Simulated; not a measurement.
# V_B-Se_P in BP (F-43m), charge 0, part 2 of 2

How does the lattice of BP (F-43m) respond to V_B-Se_P at charge 0, and which states lie at the filling edge? The model is a cell of 54 host atoms with 1 site emptied and Se put on another atom's site.

Plane-wave PAW DFT, r2SCAN; relaxation and single points of a defect supercell.

So far: The structure; Relaxation, r2SCAN.

**3. Single point on the relaxed structure**

Level of this step: plane-wave PAW DFT, r2SCAN; single point of a neutral defect supercell on the structure relaxed with r2SCAN; PAW set soft_1.

This run also reports how far each state near the gap is spread, and the spin density at the nuclei.

q0_M2.point/input.yaml

```yaml
crystal:
  checkpoint: "../q0_M2.relax.run"
  host: checkpoint
basis:
  ecutwfc: 500
  xc_grid: 2
hamiltonian:
  xc: r2scan
  pseudopotentials: { kind: paw, paw: { folder: soft_1 } }
kpoints:
  mp_grid: { grid: [2, 2, 2], shift: [0.5, 0.5, 0.5] }
magnetization:
  spin_polarized: true
  initial_magnetization: 2
  spin_locking: { lock_magnetization: hard }
scf:
  occupations: { method: fermi_dirac, width: 0.01 }
  max_iter: 80
output:
  forces: true
  eigenvalues: true
  charged_corrections:
    epsilon: 9.31
    static_epsilon: 9.42
    defect_position: [0.625, 0.291667, 0.625]
  eigenstates: { localisation: true }
  populations: true
  efg: {}
  band_densities: [{ bands: [v1, v1] }, { bands: [c1, c1] }]
  write_density: true
  write_potential: true
  volumetric_format: npy
checkpoint:
  read: "../q0_M2.relax.run"
  write: "../q0_M2.point.run"
  compress: false
  write_wavefunctions: false
  write_every: 100000
```

On the command line:

```sh
$ dft run input.yaml --threads 4 --pin off --max-ram 7536MiB --backend cpu --events-out ev --progress --plain --runs-dir out
```

Numbers of over 12 decimals in the logs are rounded to 6 here.

Output:

```text
[...]
crystal.checkpoint: the structure is that of <dir>, a `relax` run, at its step 5: its result, under r2scan at a charge of 0 e; 53 atoms read, 0 with a starting moment; crystal.structure_sha256 for this input is
[...]
Crystal: 53 atoms, lattice volume = 630.129 Å³
Basis set: ecut = 500 eV, 16049 PW (Γ), exchange–correlation on 144×144×144 points (8 copies of the dense FFT grid, shifted against one another)
Bands: 166, of which v1, the nominal top of the filled ones, is band 112 counted from 1 (111 counted from 0)
Symmetry: 1 space group operations
[...]
k-points: 4 of 8 (time reversal used)
[...]
Stability of the state it starts from, as read at its close in the collinear treatment: not read, because the mixer in use, unlike msr1, does not test its closes by its own steps (another_mixer); its run was given moments
Starting moments: Σ|m| = 2 μB on 53 of 53 sites; this step starts from the density that it was given
[...]
SCF iter   2: F=-29308.680319 eV  HF=-29308.680319 eV  |F-HF|=3.42e-10  |Δ(HF+E_count)|=  2.11e-10  Δρ=1.19e-6 (↑1.18e-6 ↓1.19e-6)  dr2=2.57e-8  dr2_τ=5.22e-11  dr2_m=4.39e-12  M=2.000 μB ∫|m|=2.112 μB  ethr=2.27e-11  ⟨swp⟩=9.0  Hψ=6325  notcnv=0
SCF 1 converged in 2 iterations: F = -29308.680319 eV  dr2 = 2.57e-8
[...]
this state was not tested for a lower state beside it, because the mixer in use, unlike msr1, does not test its closes by its own steps (another_mixer; see scf.mixing.algorithm and scf.lower_state_search)
SCF converged after 2 iterations
Magnetization: 2.0000 μB (113.0000 up, 111.0000 down)
Absolute magnetization: 2.1145 μB (∫|ρ↑−ρ↓|, with the PAW one-centre terms)
[...]
Per-site moments (μB) at R_I (Å): [(-2.527802746690014e-5, 0.809893), (0.029686, 0.810113), (0.000631666, 0.810153), [... 50 left out ...]
Free energy (F): -29308.680319 eV
[...]
Internal energy: -29308.680319 eV  (E = F + TS)
E sigma→0 (E₀):  -29308.680319 eV
Fermi energy:    9.506148 (↑ 10.302344, ↓ 9.112934) eV
[...]
--- Forces (eV/Å), atoms counted from 1 ---
  atom   1  B     -0.00071485    -0.00093115     0.00058784
  atom   2  P     -0.00041410     0.00067431    -0.00147562
  [... 2 atoms left out ...]
  atom   5  B      0.00046897    -0.00092877     0.00026006
  [... 3 atoms left out ...]
  atom   9  B      0.00005344    -0.00073914    -0.00143799
  [... 12 atoms left out ...]
  atom  22  Se     0.00671322     0.00351198     0.00256499
  [... 1 atom left out ...]
  atom  24  P     -0.01050142    -0.01211611     0.00464161
  [... 3 atoms left out ...]
  atom  28  P     -0.00300717    -0.00542909    -0.00254959
  atom  29  B      0.00841447     0.00137664     0.00396331
  [... 7 atoms left out ...]
  atom  37  B     -0.00372382     0.00265689    -0.00293510
  [... 2 atoms left out ...]
  atom  40  P      0.00358319    -0.00356807    -0.00976989
  atom  41  B      0.00297860     0.01056910     0.00527124
  [... 3 atoms left out ...]
  atom  45  B      0.00311797     0.00261951     0.00836609
  [... 8 atoms left out ...]
  max |Σ_I F_I| component: 1.05e-3 eV/Å
--- PAW observables at the nuclei: V_zz in 10²¹ V/m², potentials from the cell's mean, atoms counted from 1 ---
  [... 8 lines on atoms farther from the defect left out ...]
  atom   5  B  V_zz =    -0.150425   η = 0.6866   by run symmetry: allowed
            electrostatic potential = -325.766440 V   contact ρ = 485.083796 e/Å³   contact ρ_s (e/Å³): all electrons +0.050086, valence +0.064587
  [... 6 lines on atoms farther from the defect left out ...]
  atom   9  B  V_zz =    -0.150573   η = 0.6779   by run symmetry: allowed
[...]
atom  22  Se V_zz =   -23.428257   η = 0.0004   by run symmetry: allowed
[...]
atom  24  P  V_zz =    -0.636785   η = 0.2774   by run symmetry: allowed
[...]
atom  28  P  V_zz =    -0.643363   η = 0.1834   by run symmetry: allowed
[...]
atom  29  B  V_zz =    +0.983611   η = 0.0564   by run symmetry: allowed
[...]
atom  37  B  V_zz =    -0.150978   η = 0.6826   by run symmetry: allowed
[...]
atom  40  P  V_zz =    -0.637509   η = 0.2669   by run symmetry: allowed
[...]
atom  41  B  V_zz =    +0.982610   η = 0.0589   by run symmetry: allowed
[...]
atom  45  B  V_zz =    +0.983662   η = 0.0566   by run symmetry: allowed
[...]
--- Band table (eV; the first three rows and the last of 8) ---
[...]
[... further k-points left out ...]
--- Löwdin populations: 53 sites ---
  site symbol       q [e]    m [muB]
     0      B      3.6336    -0.0006
     1      P      4.2889     0.0569
  [... 2 atoms left out ...]
     4      B      3.6294     0.0200
  [... 3 atoms left out ...]
     8      B      3.6296     0.0199
  [... 12 atoms left out ...]
    21     Se     15.5273     0.0445
  [... 1 atom left out ...]
    23      P      4.5443     0.4626
  [... 3 atoms left out ...]
    27      P      4.5462     0.4596
    28      B      3.5695     0.0292
  [... 7 atoms left out ...]
    36      B      3.6295     0.0198
  [... 2 atoms left out ...]
    39      P      4.5447     0.4620
    40      B      3.5697     0.0290
  [... 3 atoms left out ...]
    44      B      3.5696     0.0292
  [... 8 atoms left out ...]
  spilling = 0.007927 (of n_electrons = 224.000000)
--- Band densities, each state counted as filled ---
  window                                       electrons  max residual (eV)  cut levels
  bands: [v1, v1]                    1.000000 + 1.000000             6.2e-5           1
  bands: [c1, c1]                    1.000000 + 1.000000             4.1e-5           1
```

Run time: 67 s. Hardware: 4 threads of Arm Neoverse V1, shared host; peak memory 3.1 GiB.

States next to the filling edge at the first k-point, on the run's own zero (eigenstates.tsv). The participation number counts the atoms that a state is spread over, of 53; bands count from 0.

| spin | band | energy (eV) | occupation | participation | largest share on | share |
| --- | --- | --- | --- | --- | --- | --- |
| down | 105 | 7.871 | 1.00 | 45.1 | P53 | 0.03 |
| down | 106 | 7.872 | 1.00 | 45.1 | B13 | 0.03 |
| down | 107 | 7.902 | 1.00 | 40.8 | Se22 | 0.05 |
| down | 108 | 8.638 | 1.00 | 44.9 | B1 | 0.03 |
| down | 109 | 8.638 | 1.00 | 44.9 | B31 | 0.03 |
| down | 110 | 8.683 | 1.00 | 15.8 | Se22 | 0.18 |
| down | 111 | 10.396 | 0.00 | 9.2 | P40 | 0.24 |
| down | 112 | 10.396 | 0.00 | 9.2 | P28 | 0.28 |
| down | 113 | 11.069 | 0.00 | 49.1 | P14 | 0.03 |
| down | 114 | 11.152 | 0.00 | 50.3 | P24 | 0.04 |
| down | 115 | 11.153 | 0.00 | 50.3 | P28 | 0.04 |
| up | 107 | 7.819 | 1.00 | 44.0 | P30 | 0.04 |
| up | 108 | 8.432 | 1.00 | 21.3 | Se22 | 0.16 |
| up | 109 | 8.500 | 1.00 | 38.3 | P24 | 0.07 |
| up | 110 | 8.501 | 1.00 | 38.3 | P28 | 0.07 |
| up | 111 | 9.624 | 1.00 | 11.3 | P24 | 0.20 |
| up | 112 | 9.626 | 1.00 | 11.2 | P28 | 0.25 |
| up | 113 | 11.025 | 0.00 | 49.6 | P14 | 0.03 |
| up | 114 | 11.086 | 0.00 | 52.1 | P53 | 0.03 |
| up | 115 | 11.087 | 0.00 | 52.1 | P44 | 0.02 |
| up | 116 | 11.362 | 0.00 | 47.1 | P6 | 0.03 |
| up | 117 | 11.363 | 0.00 | 47.1 | P36 | 0.03 |

Under r2SCAN at the first k-point of a 2×2×2 shifted mesh, the highest filled state is spin up, spread over 11 of 53 atoms, and the lowest empty one, 0.77 eV above it, is spin down, spread over 9 of 53 atoms.

Löwdin populations of the atoms near the centre, and their excess over far atoms of the same element, which can also hold differences between inequivalent host sites (the log counts sites from 0):

| atom | distance from the centre (Å) | electrons | excess |
| --- | --- | --- | --- |
| Se22 | 0.91 | 15.527 | - |
| P40 | 2.50 | 4.545 | 0.252 |
| P28 | 2.50 | 4.546 | 0.254 |
| P24 | 2.50 | 4.544 | 0.252 |
| B41 | 2.54 | 3.570 | -0.066 |
| B45 | 2.54 | 3.570 | -0.066 |
| B29 | 2.54 | 3.570 | -0.066 |
| B5 | 3.34 | 3.629 | -0.006 |

The largest moments in the atoms' spheres: P24 0.16, P40 0.16, P28 0.16, P2 0.03, P32 0.03, P16 0.03 μB.

Contact couplings A = (2/3) μ0 ge μB gN μN ρs / (2S h), for each element's most abundant magnetic isotope:

```
atom  isotope  distance from the centre (Å)  contact spin density (e/Å³)  A (MHz)
 P28      31P                          2.50                         2.64    354.6
 P40      31P                          2.50                         2.64    354.0
 P24      31P                          2.50                         2.63    353.5
  P2      31P                          5.16                        0.459     61.6
 P32      31P                          5.16                        0.459     61.5
 P16      31P                          5.16                        0.458     61.5
 P20      31P                          4.07                        0.229     30.8
  P4      31P                          4.07                        0.229     30.7
 P34      31P                          4.07                        0.228     30.5
 P18      31P                          5.17                       0.0450      6.0
```

Spin density in the ac plane at fractional y = 0.292, through the centre, with atoms of P and B and Se within 0.45 Å of it.

Ten even steps from '0' (0.00 e/Å³) to '9' (0.22 e/Å³), each cell a mean:
```
000000000000011100000000000
000000000000000000000000000
000000000000012332100000000
000000000000014897310000000
000000000000002477410000000
000000000000000123210000000
000000000000000000000110000
000000000000000000001342000
000110000000000010002586100
000010000000000001001597200
100000000000000000001256201
210000000000000000000022101
110000000000000000000000001
100000000000000000000000000
000000000000000000000000000
000000000000000000000000000
000110000000000000000000000
000110000000000000000000000
000011000000000000000000000
000000110000000010000000000
000000111000000011000000000
000000010000000000000000000
000000000000110000000000000
000000000001111100000000000
```
Columns run along a (9.6 Å), rows up along c (9.6 Å). Atoms in or near the plane, at fractional coordinates: P at (0.25, 0.25), P at (0.25, 0.58), P at (0.25, 0.92), B at (0.00, 0.00), B at (0.00, 0.33), B at (0.00, 0.67), P at (0.58, 0.25), Se at (0.59, 0.59), P at (0.58, 0.92), B at (0.33, 0.00), B at (0.33, 0.33), B at (0.32, 0.67), P at (0.92, 0.25), P at (0.92, 0.58) and more.

Electrostatic potential energy in the ac plane at fractional y = 0.292, through the centre, with atoms of P and B and Se within 0.45 Å of it. With pseudopotentials it is smooth inside the atoms' cores, unlike the true potential.

Values in eV, 13 rows by 16 columns, each cell a mean:
```
 -9  -2  -9 -31 -15  -6  -7  -1 -27 -24  -6  -9   1 -19 -29  -8
  4   9   3 -27 -33  -5   9   8 -15 -34 -16   7   9  -6 -33 -27
  5  11  11   5  -4   2  10  12  10   2   2  10  12  10   2  -4
-15   6   9   8  -5 -18   1   8   8  11  12  12  11   9   7 -11
-20  -5  -5 -17  -7 -17 -11  -1  -7  -2   7  12   9 -11 -16  -6
  3   7  -4 -35 -32  -2   7   4  -4   7  -4   9  10 -12 -37 -26
  4  11  10  -3 -15  -1  10  11   4  -5  -6   6  12   9  -7 -14
 -4   9  11   9   0  -7   6  11  10   5  -6   3  10  11   8  -6
-27  -4   1  -4  -3 -24 -14   3  -4   0 -18 -23   2  -3  -2  -8
  1   3  -8 -36 -25  -1   1   0 -30 -32  -7  -2   3 -19 -36 -16
  3  11   7 -15 -27  -4  10   9  -7 -27 -14   7  10   2 -22 -23
  3  10  11   9   1   1   9  12  10   4  -2   7  11  11   7  -1
-25   0   6   5  -2 -25  -9   6   4   3 -20 -18   5   5   5 -12
```
Columns run along a (9.6 Å; values clipped at the 3rd and 97th percentile), rows up along c (9.6 Å). Atoms in or near the plane, at fractional coordinates: P at (0.25, 0.25), P at (0.25, 0.58), P at (0.25, 0.92), B at (0.00, 0.00), B at (0.00, 0.33), B at (0.00, 0.67), P at (0.58, 0.25), Se at (0.59, 0.59), P at (0.58, 0.92), B at (0.33, 0.00), B at (0.33, 0.33), B at (0.32, 0.67), P at (0.92, 0.25), P at (0.92, 0.58) and more.

Valence density in the ac plane at fractional y = 0.292, through the centre, with atoms of P and B and Se within 0.45 Å of it. It is the smooth field of the valence electrons, not physical close to the nuclei.

Values in e/Å³, 13 rows by 16 columns, each cell a mean:
```
 1  1  1  1  1  1  1  1  1  1  1  1  1  1  1  1
 0  0  0  1  1  1  0  0  1  1  1  0  0  1  1  1
 0  0  0  0  1  1  0  0  0  0  0  0  0  0  1  1
 1  0  0  0  1  1  0  0  0  0  0  0  0  0  0  1
 1  1  1  1  1  1  1  1  2  2  0  0  0  1  1  1
 1  0  1  1  1  1  0  1  3 12  2  0  0  1  0  1
 0  0  0  0  1  1  0  0  0  1  1  0  0  0  1  1
 1  0  0  0  1  1  0  0  0  0  1  0  0  0  0  1
 1  1  1  1  1  1  1  1  1  1  1  1  1  1  1  1
 1  1  1  1  1  1  1  1  1  1  1  1  1  1  1  1
 0  0  0  1  1  1  0  0  0  1  1  0  0  0  1  1
 1  0  0  0  1  1  0  0  0  1  1  0  0  0  0  1
 1  1  0  0  1  1  1  0  0  1  1  1  0  0  0  1
```
Columns run along a (9.6 Å), rows up along c (9.6 Å). Atoms in or near the plane, at fractional coordinates: P at (0.25, 0.25), P at (0.25, 0.58), P at (0.25, 0.92), B at (0.00, 0.00), B at (0.00, 0.33), B at (0.00, 0.67), P at (0.58, 0.25), Se at (0.59, 0.59), P at (0.58, 0.92), B at (0.33, 0.00), B at (0.33, 0.33), B at (0.32, 0.67), P at (0.92, 0.25), P at (0.92, 0.58) and more.

From the caveats of place-levels on the r2SCAN run of this state at a 2×2×2 shifted mesh, each cut to its opening words:

- charge 0 (2 μB): its moments are held at its close (magnetization.spin_locking), by a field of 0.120 eV a Bohr magneton, and its energy and levels are of the state that this [...]
- charge 0 (2 μB): flagged: stability check not made

**4. Results**

- charge: 0
- total moment: 2.00 μB, locked in the input
- energy over the lowest state of this charge, uncorrected: 0.32 eV
- energy gained in the first finished relaxation of this state as set up: 1.47 eV, from the randomly displaced start
- largest displacement from the ideal sites: 0.07 Å
- atoms nearest to the centre: Se 0.91, P 2.50, P 2.50, P 2.50, B 2.54, B 2.54, B 2.54 Å
- highest filled state at the first k-point: spin up, spread over 11 of 53 atoms
- lowest empty state at the first k-point: 0.77 eV above it, spin down, spread over 9 of 53 atoms
- largest contact hyperfine coupling: 355 MHz (31P, P28)

In words: At charge 0 the cell relaxes by 1.47 eV from its start (a figure that depends in part on that start) in its first finished relaxation; after the last one (r2SCAN) atoms stand up to 0.07 Å from the ideal sites; at the first k-point the highest filled state is spread over 11 of 53 atoms and the lowest empty one lies 0.77 eV above it. place-levels (r2SCAN) holds charge 0 at 0 μB (lowest) and 2 μB (0.32 eV over the lowest), and puts (+1/0) at -0.09 eV and (0/−1) at 0.91 eV above the valence top, with a gap of 1.41 eV. Another run of this charge, with another spin or start, lies 0.32 eV lower under r2SCAN at a 2×2×2 shifted mesh, so this is not the ground state. The energy fell by 1.472 eV from the randomly displaced start; against the sites as typed, Se22 ends farthest off, by 0.07 Å, once the mean shift is taken out. Keep in mind: r2SCAN makes the gap too small and tends to spread out bound carriers.

[Logs are printed without paths, hosts, clocks, repeated set-up lines and the standing remarks that a program may print on its own settings, such as how far it seeks lower states.]

[Hosts, paths, dates, database ids (printed as entryN), source tags and the programs' standing remarks are cut or masked in the printed files.]

[A defect's name tells the site on which it was built; relaxed atoms can leave that site.]

[For some hosts the program warned that the k-mesh of the response run may be too coarse for force constants and the static dielectric constant; such warnings are not shown here.]
